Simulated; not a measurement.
**Vibrations at H_i in Al2O3 (R-3c)**

Which modes are local to H_i in Al2O3 (R-3c), and how do they shift with mass?

Method: plane-wave PAW DFT, r2SCAN; finite-displacement force constants among the atoms nearest to a defect, the others at rest.

## 1. The starting structure

The cell holds 81 atoms: 32 Al, 48 O and 1 H. Its edges and angles: a = 10.259 Å, b = 10.259 Å, c = 10.259 Å, α = 55.3°, β = 55.3°, γ = 55.3°. It derives from Al2O3 (space group R-3c). Nearest the centre at fractional (0.731, 0.199, 0.496): O49 at 1.04 Å, H81 at 1.44 Å, Al54 at 1.56 Å, Al41 at 1.73 Å, O80 at 1.82 Å, O58 at 1.85 Å, O46 at 2.25 Å, Al53 at 2.27 Å. The cell carries charge +1.

The cell's shortest repeat is 9.5 Å.

## 2. Vibrational modes, charge +1

Forces under small displacements give the force constants. A mode that lives on the defect needs only the atoms around it, at up to six displacements each.

The 6 atoms nearest to the defect's light atom are displaced in turn, the others stay at rest.

phon.qp1/input.yaml

```yaml
crystal:
  lattice:
    - [4.75873324, 2.74745592, 8.66319141]
    - [-4.75873324, 2.74745592, 8.66319141]
    - [0.0, -5.49491184, 8.66319141]
  atoms:
    - { symbol: Al, position: [0.32403018855, 0.32239608129, 0.32463401355] }
    - { symbol: Al, position: [0.41512172668, 0.43415348356, 0.42444640753] }
[... 1 atom line left out ...]
    - { symbol: Al, position: [0.18035843688, 0.17391196906, 0.17595448871] }
    - { symbol: O, position: [0.22275854165, 0.02786832739, 0.37663477278] }
[... 1 atom line left out ...]
    - { symbol: O, position: [0.03449421021, 0.37418957259, 0.22216576545] }
[... 3 atom lines left out ...]
    - { symbol: Al, position: [0.32517719766, 0.32351914264, 0.82381431616] }
[... 1 atom line left out ...]
    - { symbol: Al, position: [0.07549312797, 0.07284431037, 0.57587437696] }
[... 2 atom lines left out ...]
    - { symbol: O, position: [0.47452920104, 0.12407310198, 0.77623026075] }
[... 1 atom line left out ...]
    - { symbol: O, position: [0.37631176166, 0.22104140246, 0.53071736685] }
[... 1 atom line left out ...]
    - { symbol: O, position: [0.27946897948, 0.47119528912, 0.62533324815] }
[... 5 atom lines left out ...]
    - { symbol: O, position: [0.47155241805, 0.62516752495, 0.2796208875] }
[... 2 atom lines left out ...]
    - { symbol: O, position: [0.12520423652, 0.77800768384, 0.47378705293] }
[... 7 atom lines left out ...]
    - { symbol: O, position: [0.02849087672, 0.87460425479, 0.72316398511] }
[... 3 atom lines left out ...]
    - { symbol: Al, position: [0.83895825246, 0.33206455678, 0.31753348869] }
    - { symbol: Al, position: [0.92884934459, 0.42739339391, 0.42967745749] }
[... 1 atom line left out ...]
    - { symbol: Al, position: [0.67495597762, 0.17571889735, 0.17413428064] }
    - { symbol: O, position: [0.71688896057, 0.0372995031, 0.37891457752] }
    - { symbol: O, position: [0.97057986855, 0.12762349225, 0.28061797933] }
    - { symbol: O, position: [0.52801261145, 0.37481865579, 0.22302978929] }
    - { symbol: O, position: [0.87437113594, 0.22126442023, 0.03101999168] }
    - { symbol: O, position: [0.63177700578, 0.28502188753, 0.45202122029] }
    - { symbol: O, position: [0.78090144448, 0.47192509946, 0.12598669192] }
[... 2 atom lines left out ...]
    - { symbol: Al, position: [0.56534578198, 0.06075800117, 0.58993678628] }
    - { symbol: Al, position: [0.68185656072, 0.16885152254, 0.68343246268] }
    - { symbol: O, position: [0.72337104762, 0.02497706932, 0.87933994142] }
[... 1 atom line left out ...]
    - { symbol: O, position: [0.53217429604, 0.37173983017, 0.71697210875] }
    - { symbol: O, position: [0.87534836217, 0.2222379222, 0.52914400406] }
[... 1 atom line left out ...]
    - { symbol: O, position: [0.77912648864, 0.47106030466, 0.62722768607] }
[... 1 atom line left out ...]
    - { symbol: Al, position: [0.92749282592, 0.92632044562, 0.4280800158] }
[... 1 atom line left out ...]
    - { symbol: Al, position: [0.67628841602, 0.67686473526, 0.17684607637] }
    - { symbol: O, position: [0.72501965557, 0.52854555848, 0.37499995699] }
[... 5 atom lines left out ...]
    - { symbol: Al, position: [0.82577161133, 0.82133731644, 0.82682786748] }
[... 1 atom line left out ...]
    - { symbol: Al, position: [0.57499134953, 0.57289527358, 0.57499664521] }
[... 3 atom lines left out ...]
    - { symbol: O, position: [0.52703393616, 0.86760845415, 0.72916249745] }
[... 2 atom lines left out ...]
    - { symbol: O, position: [0.77580064522, 0.97435574758, 0.62665487645] }
    - { symbol: H, position: [0.67988694604, 0.22495253438, 0.3763407331] }
  host:
    repeats: [2, 2, 2]
    atoms:
      - { symbol: Al, position: [0.6480888, 0.6480888, 0.6480888] }
      - { symbol: Al, position: [0.8519112, 0.8519112, 0.8519112] }
      # ... 8 more atoms of the perfect host
total_charge: 1
basis:
  ecutwfc: 500
  xc_grid: 2
hamiltonian:
  xc: r2scan
kpoints:
  mp_grid: { grid: [1, 1, 1] }
scf:
  occupations: { method: fermi_dirac, width: 0.01 }
  max_iter: 80
output: {}
checkpoint:
  read: "../qp1.relax_smeared.run"
  write: "../phon.qp1.run"
  compress: false
  write_wavefunctions: false
  write_every: 100000
phonons:
  supercell: [1, 1, 1]
  displaced_sites: [40, 44, 46, 48, 52, 80]
```

Started as:

```console
$ dft run input.yaml --threads 4 --pin off --max-ram 7536MiB --backend cpu --events-out ev --progress --plain --runs-dir out
```

Numbers of over 12 decimals in the logs are rounded to 6 here.

What it wrote:

```text
[... repeated set-up lines and file paths are left out, and long positions are rounded to six places ...]
Warning: basis.xc_grid 2: finite-displacement phonons take 5 at the least, and a number is run as typed, so the frequencies can be off [figures from the program's tests cut]
Engine: dft, x86_64-unknown-linux-gnu
Pseudopotentials: kind: paw
Pseudopotential: Al, paw, valence charge 3, recommended cutoff 500 eV (meta_gga), Al.paw
Pseudopotential: O, paw, valence charge 6, recommended cutoff 500 eV (meta_gga), O.paw
Pseudopotential: H, paw, valence charge 1, recommended cutoff 500 eV (meta_gga), H.paw
Functional definition: r2SCAN
  parameter k0 = 0.174
  parameter k1 = 0.065
  parameter a1 = 4.9479
  exchange = r2scan_x(k0 = k0, k1 = k1, a1 = a1)
  correlation = r2scan_c
Crystal: 81 atoms, lattice volume = 679.597 Å³
Basis set: ecut = 500 eV, 17281 PW (Γ), exchange–correlation on 150×150×150 points (8 copies of the dense FFT grid, shifted against one another)
Bands: 273, of which v1, the nominal top of the filled ones, is band 192 counted from 1 (191 counted from 0)
Symmetry: 1 space group operations
k-points: 1
Non-local potential: Al, projectors of the file, l = 0: 2, l = 1: 2, l = 2: 1
Non-local potential: O, projectors of the file, l = 0: 2, l = 1: 2, l = 2: 1
Non-local potential: H, projectors of the file, l = 0: 2, l = 1: 1
PAW form: soft (Blöchl's): semilocal exchange-correlation on the pseudo side does not see the compensation charge
PAW frozen core: Al, regenerated for the run's functional (the file was generated under x = pbe(κ = 0.804, μ = 0.219515), c = pbe(β = 0.066725))
PAW frozen core: O, regenerated for the run's functional (the file was generated under x = pbe(κ = 0.804, μ = 0.219515), c = pbe(β = 0.066725))
PAW one-centre angular grid: Al, 302 points (default); XC on 160 Gauss nodes
PAW one-centre angular grid: O, 302 points (default); XC on 160 Gauss nodes
PAW one-centre angular grid: H, 302 points (default); XC on 160 Gauss nodes
Initial density: read from a saved state, or passed on in memory by an earlier SCF of this step, an earlier step, the calling program or the single point that the run made first
Initial wavefunctions: those read from a saved state, or passed on in memory by an earlier step or the calling program
Functional: x = r2scan, c = r2scan; τ floored in thin density (d = 2e-4 eV/Å³)
iter 1 solved again at ethr=3.55e-12 eV; its pass at ethr=3.10e-3 eV (dr2=1.36e-8 eV) is discarded
SCF iter   1: F=—  HF=-44749.603596 eV  |F-HF|=—  |Δ(HF+E_count)|=         —  Δρ=1.77e-6  dr2=1.36e-8  dr2_τ=1.12e-9  ethr=3.55e-12  ⟨swp⟩=2.0  Hψ=759  notcnv=0
preconditioner: auto → Resta (q_TF=auto, 2.481 Å⁻¹)  ε∞=3.2  [insulator: Δε(μ)=7.057 eV  Ē_g=18.944 eV  σ=0.010 eV  W_gap=1.00  n_scr=174 (ndim 8)  ℏωp=27.9 eV  f_vac=0.000  D(μ)=0.00/eV (n_scr^D=0)  ε∞_Penn≈3.2]
SCF iter   2: F=—  HF=-44749.603596 eV  |F-HF|=—  |Δ(HF+E_count)|=   1.97e-9  Δρ=1.04e-6  dr2=5.07e-9  dr2_τ=4.41e-10  ethr=3.54e-12  ⟨swp⟩=1.0  Hψ=273  notcnv=0
SCF iter   3: F=—  HF=-44749.603596 eV  |F-HF|=—  |Δ(HF+E_count)|=   1.62e-9  Δρ=1.01e-7  dr2=5.50e-11  dr2_τ=1.87e-10  ethr=1.00e-12  ⟨swp⟩=4.0  Hψ=1054  notcnv=0
SCF iter   4: F=-44749.603596 eV  HF=-44749.603596 eV  |F-HF|=1.46e-11  |Δ(HF+E_count)|=  1.16e-10  Δρ=5.69e-8  dr2=1.54e-11  dr2_τ=4.81e-12  ethr=1.00e-12  ⟨swp⟩=4.0  Hψ=781  notcnv=0
SCF 1 converged in 4 iterations: F = -44749.603596 eV  dr2 = 1.54e-11
[...]
SCF 2 converged in 2 iterations: F = -44749.603596 eV  dr2 = 6.24e-13
[...]
SCF 3 converged in 8 iterations: F = -44749.603536 eV  dr2 = 3.15e-13
[...]
SCF 4 converged in 5 iterations: F = -44749.603537 eV  dr2 = 1.26e-12
[...]
SCF 5 converged in 8 iterations: F = -44749.603535 eV  dr2 = 2.88e-13
[...]
SCF 6 converged in 5 iterations: F = -44749.603536 eV  dr2 = 1.11e-12
[...]
SCF 7 converged in 8 iterations: F = -44749.603540 eV  dr2 = 2.35e-13
[...]
SCF 8 converged in 4 iterations: F = -44749.603544 eV  dr2 = 3.31e-12
[...]
SCF 9 converged in 8 iterations: F = -44749.603530 eV  dr2 = 6.97e-13
[...]
SCF 10 converged in 3 iterations: F = -44749.603532 eV  dr2 = 5.93e-12
[...]
SCF 11 converged in 8 iterations: F = -44749.603511 eV  dr2 = 1.59e-12
[...]
SCF 12 converged in 4 iterations: F = -44749.603504 eV  dr2 = 1.58e-12
[...]
SCF 13 converged in 8 iterations: F = -44749.603544 eV  dr2 = 8.04e-13
[...]
SCF 14 converged in 3 iterations: F = -44749.603535 eV  dr2 = 3.31e-12
[...]
SCF 34 converged in 3 iterations: F = -44749.603523 eV  dr2 = 4.74e-12
[...]
SCF 35 converged in 8 iterations: F = -44749.603529 eV  dr2 = 7.39e-13
[...]
SCF 36 converged in 3 iterations: F = -44749.603529 eV  dr2 = 4.36e-12
[...]
SCF 37 converged in 8 iterations: F = -44749.603514 eV  dr2 = 1.04e-12
[...]
SCF 38 converged in 3 iterations: F = -44749.603518 eV  dr2 = 3.11e-12
SCF converged after 2 iterations
Free energy (F): -44749.603596 eV
Harris-Foulkes:  -44749.603596 eV  (|F-HF|=7.28e-12)
Internal energy: -44749.603596 eV  (E = F + TS)
E sigma→0 (E₀):  -44749.603596 eV
Fermi energy:    10.916160 eV
--- Per-component energies (eV) ---
  E_band       = 272.086470
  E_kinetic    = 9548.456748
  E_local      = -15904.526691  (includes V_loc(G=0)·N_el)
  E_nonlocal   = 2547.303763
  E_hartree    = 5931.618618
  E_xc         = -4811.871966
  E_vxc        = -6232.531693  (∫ρ·V_xc dr)
  E_paw        = -22853.887727  (= ΣΔE_a)
  E_vpaw       = -1927.678411  (= ΣTr[D̂ρ^β])
  E_aug_tail   = 0.049188  (compensation charges beyond the density's cutoff)
  E_vtau       = 377.776326  (kinetic-family band-sum trace: ∫τ·v_τ [+ j·A + Jᵃ·Aᵃ] dr)
  E_ewald      = -19203.288906
  E_core_change = -3.456621  (= ΣΔE_core)
  E_smearing   = -0.000000  (= −TS)
  E_closure    = 0.000000  (closes the sum)
  E_deformation_potential = 18.773514  (in the stress; not in F)
  Σ components = -44749.603596   (vs F -44749.603596, Δ=0.00e0)
--- Forces (eV/Å), atoms counted from 1 ---
  atom   1  Al     0.00021113     0.00020349     0.00060552
  atom   2  Al     0.00074770     0.00034817     0.00120917
  [... 13 atoms left out ...]
  atom  16  O      0.00005211    -0.00041723    -0.00049349
  [... 24 atoms left out ...]
  atom  41  Al     0.00039712     0.00007035    -0.00068924
  [... 4 atoms left out ...]
  atom  46  O      0.00032968     0.00009320    -0.00011129
  [... 2 atoms left out ...]
  atom  49  O      0.00288216    -0.00114115    -0.00119404
  [... 3 atoms left out ...]
  atom  53  Al    -0.00049339     0.00138395     0.00179245
  atom  54  Al    -0.00104263     0.00149208    -0.00197544
  [... 3 atoms left out ...]
  atom  58  O      0.00015662     0.00039452     0.00060079
  [... 3 atoms left out ...]
  atom  62  Al    -0.00063735     0.00031218     0.00104275
  [... 17 atoms left out ...]
  atom  80  O      0.00043680    -0.00013788    -0.00001644
  atom  81  H     -0.00179677    -0.00028214     0.00190456
  max |Σ_I F_I| component: 8.61e-4 eV/Å
--- Band table (eV) ---
  k-point 0: bands = ["-13.7607", "-12.6767", "-11.8550", "-11.7781", [... 265 left out ...] "21.5557", "21.5905", "21.6513", "21.6584"]
--- Phonons: 36 displaced members + reference (amplitude 0.0025 Å, Σ member SCF iterations 211) ---
  symmetry images taken by strict's conditions (phonons.symmetry_images: auto; settled by no image being taken that strict refuses)
  force constants formed among 6 of 81 sites (Al 40, O 44, O 46, O 48, Al 52, H 80); the other 75 at rest. The modes move the named sites alone.
  the frequencies, the zero-point energy and the sums are of the block with the acoustic sum rule laid on its rows. Row sums over every site: 1.8e-2 eV/Å² at the most
  transpose residual: 4.2e-4 eV/Å²
  largest component of a force at the reference: 2.9e-3 eV/Å on a named site, 2.0e-3 eV/Å on a site at rest
  frequencies among the named sites at Γ of the cell (cm⁻¹): 358.51 388.16 401.71 405.89 441.84 459.29 465.78 478.16 482.79 499.41 540.80 564.35 605.47 639.18 659.95 932.70 1292.03 3182.71
  unstable modes among the named sites: 0
  frequencies as built, with no sum rule (cm⁻¹): 358.73 388.31 401.91 406.10 441.97 459.36 465.84 478.22 482.76 499.32 540.90 564.40 605.48 639.19 659.90 932.56 1291.71 3182.68
  zero-point energy: 0.793421 eV/cell   skipped modes (ω ≤ 0): 0
  not written: the harmonic force-constant file, the file of eigenvectors (these modes' are written with the force constants), the density of states and the dispersion, which are of every site
```

It took 3.1 min on 4 threads of AMD EPYC 7R13 (Zen 3), shared host; peak memory 1.4 GiB.

In the SCF lines HF is the Harris–Foulkes energy and dr2 the Hartree energy of the density residual, in eV; the loop may stop once dr2 is under the threshold and the program's other checks hold. Hψ counts applications of the Hamiltonian.

Frequencies (cm⁻¹): 359, 388, 402, 406, 442, 459, 466, 478, 483, 499, 541, 564, 605, 639, 660, 933, 1292, 3183.

The highest modes, neighbours within 0.3 cm⁻¹ together, with the atoms that hold the largest share of the mass-weighted motion:

```csv
mode (cm⁻¹),modes,mostly on,share
3183,1,H81,0.94
1292,1,H81,0.96
933,1,H81,0.82
660,1,2 O atoms,0.90
639,1,2 O atoms,0.90
605,1,3 O atoms,0.54
564,1,O47,0.89
541,1,O45,0.72
499,1,3 O atoms,0.83
483,1,2 O atoms,0.58
478,1,Al41,0.84
466,1,Al41,0.69
```

Displacements in the mode at 3183 cm⁻¹, the longest set to 1:

```csv
atom,x,y,z
H81,-0.49,-0.43,0.76
O49,0.03,0.02,-0.05
```

The same force constants with one atom's mass changed (harmonic; one of equivalent atoms and modes; a selection: the three modes with most weight on each atom were tried, and rows pass where the shift fits the atom's share). 0.113 u is the muon, whose zero-point motion makes the harmonic value poor.

```csv
atom,mass (u),new mass (u),mode (cm⁻¹),with the new mass (cm⁻¹),old over new
H81,1.008,0.113,3183,9244,0.344
H81,1.008,0.113,1292,3794,0.341
H81,1.008,2.014,3183,2317,1.373
H81,1.008,2.014,1292,934,1.383
H81,1.008,2.014,933,732,1.275
H81,1.008,3.016,3183,1947,1.635
H81,1.008,3.016,1292,786,1.645
O45,15.999,17.999,660,648,1.018
O45,15.999,17.999,541,518,1.044
O49,15.999,17.999,499,485,1.029
O45,15.999,17.999,442,434,1.019
O49,15.999,17.999,358,347,1.034
```

## 3. Outcome

| Item | Value |
| --- | --- |
| atoms displaced | 6 |
| highest modes | 3183, 1292, 933, 660 cm⁻¹ |
| highest mode lies on | H81, share 0.94 |

**Reading.** The highest mode among the displaced atoms lies at 3183 cm⁻¹, with a share of 0.94 on H81. More than 3 % above the host's highest zone-centre mode (886 cm⁻¹, from a linear-response run of the host's unit cell, which may be at another functional or a lower cutoff, so it is good to some per cent) lie 3183 cm⁻¹ (H81), 1292 cm⁻¹ (H81), 933 cm⁻¹ (H81). A mode above the host's spectrum can't spread into the crystal, and holding atoms can only lower the highest mode, so that one is local unless the host has higher modes off the zone centre. In the relaxed cell the nearest neighbours of H81 are O49 at 0.99 Å, O45 at 1.72 Å and Al53 at 2.03 Å. Deuterium moves the 3183 cm⁻¹ mode to 2317 cm⁻¹, a ratio of 1.373 against √2 = 1.414 for a hydrogen on a fixed wall. These values are harmonic: anharmonicity lowers a free stretch of hydrogen by some per cent, and for hydrogen in a short hydrogen bond or a bridge it is much larger. Limits: harmonic modes at zero temperature, the far atoms held, one cell of 81 atoms sampled at the zone centre, and r2SCAN's own bond lengths, which move frequencies by a few per cent. The run warns that the grid of the exchange–correlation energy is coarse for finite displacements.

[Logs are printed without paths, hosts, clocks, repeated set-up lines and the standing remarks that a program may print on its own settings, such as how far it seeks lower states.]

[Hosts, paths, dates, database ids (printed as entryN), source tags and the programs' standing remarks are cut or masked in the printed files.]

[For some hosts the program warned that the k-mesh of the response run may be too coarse for force constants and the static dielectric constant; such warnings are not shown here.]
